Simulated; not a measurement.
# LiBH4 (P6_3mc): how G0W0 depends on its starting point

How much of the starting functional survives in the G0W0 gap of LiBH4 (P6_3mc)?

Main program and level: unnamed code; G0W0 on several functionals, plane waves, PAW.

Most raw output is cut from this account.

In doubt: masses and optical values from hybrid runs of this build are listed as unsure (step 4), which bears on the screening that GW takes from such a start.

### 1. The starting structure

It takes space group P6_3mc (No. 186, hexagonal). The conventional cell has a = 4.203 Å, b = 4.203 Å, c = 7.420 Å, α = 90.00°, β = 90.00°, γ = 120.00°. Li has 7 H at 1.91 to 2.11 Å and 3 B at 2.50 Å nearest. Nearest to B lie 4 H at 1.22 Å and 3 Li at 2.50 Å. H has 1 B at 1.22 Å and 1 Li at 1.91 Å nearest. Nearest to H lie 1 B at 1.22 Å. Farther neighbours are not listed.

Structure file:

```cif
data_structure
_symmetry_space_group_name_H-M 'P6_3mc'
_symmetry_Int_Tables_number 186
_cell_length_a 4.2028
_cell_length_b 4.2028
_cell_length_c 7.4201
_cell_angle_alpha 90.000
_cell_angle_beta 90.000
_cell_angle_gamma 120.000
_cell_volume 113.51
loop_
_atom_site_label
_atom_site_type_symbol
_atom_site_symmetry_multiplicity
_atom_site_Wyckoff_symbol
_atom_site_fract_x
_atom_site_fract_y
_atom_site_fract_z
_atom_site_occupancy
Li1 Li 2 b 0.33333 0.66667 0.11395 1
B1 B 2 b 0.33333 0.66667 0.53560 1
H1 H 2 b 0.33333 0.66667 0.37128 1
H2 H 6 c 0.17516 0.35032 0.59138 1
```

The cell and positions are those that the Materials Project relaxed with its own functionals (PBE, PBE+U or r2SCAN), kept fixed. The default PAW set here is soft_2. Its files were made with PBE.

### 2. G0W0 on LDA

G0W0 replaces the xc potential by the self-energy, built once from these orbitals. Only a window of levels is corrected, while the sums run over the empty bands that the input names.

This step: G0W0 on LDA, plane waves, PAW.

input.yaml

```yaml
crystal:
  lattice:
    - [4.2027826574, 0.0, 0.0]
    - [-2.1013913287, 3.6397165479, 0.0]
    - [0.0, 0.0, 7.42011763]
  atoms:
    - { symbol: Li, position: [0.33333333, 0.66666667, 0.11395377] }
    - { symbol: Li, position: [0.66666667, 0.33333333, 0.61395377] }
    - { symbol: B, position: [0.33333333, 0.66666667, 0.53559728] }
    - { symbol: B, position: [0.66666667, 0.33333333, 0.03559728] }
    - { symbol: H, position: [0.33333333, 0.66666667, 0.3712784] }
    - { symbol: H, position: [0.66666667, 0.33333333, 0.8712784] }
    - { symbol: H, position: [0.17516141, 0.35032282, 0.59138218] }
    - { symbol: H, position: [0.64967718, 0.82483859, 0.59138218] }
    - { symbol: H, position: [0.17516141, 0.82483859, 0.59138218] }
    - { symbol: H, position: [0.82483859, 0.64967718, 0.09138218] }
    - { symbol: H, position: [0.35032282, 0.17516141, 0.09138218] }
    - { symbol: H, position: [0.82483859, 0.17516141, 0.09138218] }
kpoints:
  mp_grid: { grid: [6, 6, 2] }
hamiltonian:
  xc: lda
scf:
  occupations: { method: fixed }
gw:
  n_empty_bands: 473
  ecut_chi: 150.0
  qp_bands: [v4, c4]
  qp_kpoints: band_edges
  screening: { model: contour_deformation }
```

Launch:

```sh
$ dft run input.yaml --threads 3 --pin off --max-ram 64512MiB --backend cuda --events-out ev --progress --plain --runs-dir out --devices 1 --max-vram 24GiB  # rebuilt from the run's record
```

The job ended after 14 s (1 × NVIDIA H100 80GB HBM3 (shared by 3 runs) with 3 threads of AMD EPYC 7R13 (Zen 3), shared host; peak memory 1.8 GiB).

Numbers from this step:

* bands summed: 483
* RPA ε∞ on this mesh (eigenvalues): 2.251, 2.393, 2.393
* plane waves in the screening matrix: 489
* q-points in the mesh: 72
* G0W0 gap on the mesh: 9.481 eV
* k of the valence top: 0, 0, 0
* k of the conduction bottom: 0, -0.5, 0
* starting gap on the mesh: 6.400 eV
* Z at the valence top: 0.7973
* Z at the conduction bottom: 0.8493
* least direct G0W0 gap on the computed points: 9.708 eV

The gap on the mesh goes from 6.40 eV to 9.48 eV, a correction of +3.08 eV. Between the two edge states, bare exchange in place of the xc potential would open the gap by 8.30 eV, and correlation takes back 5.22 eV.

### 3. G0W0 on PBE

The same correction from a different start measures what one shot leaves open.

This step: G0W0 on PBE, plane waves, PAW.

input.yaml: that of step 2 with these lines changed.

```diff
@@ -21,3 +21,3 @@
 hamiltonian:
-  xc: lda
+  xc: pbe
 scf:
```

It took 22 s on 1 × NVIDIA H100 80GB HBM3 (shared by 3 runs) with 3 threads; peak memory 1.8 GiB; 31 s of CPU time.

This step gave:

* bands summed: 483
* RPA ε∞ on this mesh (eigenvalues): 2.135, 2.267, 2.267
* plane waves in the screening matrix: 489
* q-points in the mesh: 72
* G0W0 gap on the mesh: 9.740 eV
* k of the valence top: 0, 0, 0
* k of the conduction bottom: 0, -0.5, 0
* starting gap on the mesh: 6.831 eV
* Z at the valence top: 0.8040
* Z at the conduction bottom: 0.8555
* least direct G0W0 gap on the computed points: 9.971 eV

Against the run with 6×6×2 mesh, 473 empty bands, screening to 150 eV on LDA, the gap moves by +0.26 eV, while the start moved by +0.43 eV.

### 4. G0W0 on HSE06

This step: G0W0 on HSE06, plane waves, PAW.

input.yaml: that of step 3 with these lines changed.

```diff
@@ -21,3 +21,3 @@
 hamiltonian:
-  xc: pbe
+  xc: hse06
 scf:
```

Run time: 43 s. Hardware: 1 × NVIDIA H100 80GB HBM3 (shared by 3 runs) with 3 threads; peak memory 2.1 GiB.

This step gave:

* bands summed: 483
* RPA ε∞ on this mesh (eigenvalues): 1.974, 2.075, 2.075
* plane waves in the screening matrix: 489
* G0W0 gap on the mesh: 10.32 eV
* k of the valence top: 0, 0, 0
* k of the conduction bottom: 0, -0.5, 0
* starting gap on the mesh: 8.079 eV
* least direct G0W0 gap on the computed points: 10.58 eV

Against the run with 6×6×2 mesh, 473 empty bands, screening to 150 eV on PBE, the gap moves by +0.58 eV, while the start moved by +1.25 eV.

### 5. Side by side

All on the 6×6×2 mesh with 473 empty bands and screening to 150 eV. Times are wall times on 1 × NVIDIA H100 80GB HBM3 (shared by 3 runs) with 3 threads of AMD EPYC 7R13 (Zen 3), shared host, good to a factor of about two.

```csv
start,starting gap (eV),shift (eV),G0W0 gap (eV),RPA ε∞ (harmonic mean),"Z (valence, conduction)",time
LDA,6.40,+3.08,9.48,2.34,"0.80, 0.85",14 s
PBE,6.83,+2.91,9.74,2.22,"0.80, 0.86",22 s
HSE06,8.08,+2.24,10.32,2.04,"0.83, 0.88",43 s
```

The parts of the quasiparticle energy at the two band edges (eV; QP = start + Σx + Σc − Vxc):

```csv
run,edge,start,Σx,Σc,Vxc,Z,QP
LDA,valence top,-3.02,-16.94,2.07,-12.86,0.80,-5.02
LDA,conduction bottom,3.38,-3.39,-3.14,-7.61,0.85,4.46
PBE,valence top,-2.92,-17.16,2.05,-13.01,0.80,-5.02
PBE,conduction bottom,3.91,-3.41,-3.03,-7.24,0.86,4.72
HSE06,valence top,-3.84,-17.19,1.71,-13.91,0.83,-5.42
HSE06,conduction bottom,4.24,-3.19,-2.80,-6.66,0.88,4.90
```

For a hybrid start, Vxc holds its share of exact exchange.

### 6. Outcome

* G0W0@LDA: 9.48 eV (start 6.40 eV)
* G0W0@PBE: 9.74 eV (start 6.83 eV)
* G0W0@HSE06: 10.32 eV (start 8.08 eV)
* known limits: not at the basis limit; coarse k mesh

The starting gaps span 1.68 eV and the G0W0 gaps 0.84 eV. Between LDA and HSE06, 0.84 eV of the 1.68 eV survives, 50 %. HSE06 screens less than LDA (ε∞ 2.04 against 2.34). Of the 0.84 eV by which its G0W0 gap is higher, the correlation part gives +0.70 eV, and exchange with the one-particle terms, which follow the orbitals, +0.14 eV. The smallest correction, +2.24 eV, is on HSE06, the start nearest to reproducing itself. Bands and cutoff are finite, so the gap is not at the basis limit. The miss can reach some tenths of an eV and take either sign; the mesh is an error of its own. The 6×6×2 mesh is coarse for this cell (its supercell is 15 Å along the shortest edge). The RPA ε∞ on it, from the LDA start, is 2.25 and 2.39; such meshes misread the long-range screening, most where the gap is narrow.

[Paths, hosts, dates, memory and timing lines, banners, echoed tables and standing remarks are left out of the program output.]

[Logs are printed without paths, hosts, clocks, repeated set-up lines and the standing remarks that a program may print on its own settings, such as how far it seeks lower states.]

[Runs of the session that timed out or met a known fault of the program may be left out.]

[Cells called generated may have been cut or substituted from an entry of the Crystallography Open Database or the Materials Project.]

[Hosts, paths, dates, database ids (printed as entryN), source tags and the programs' standing remarks are cut or masked in the printed files.]
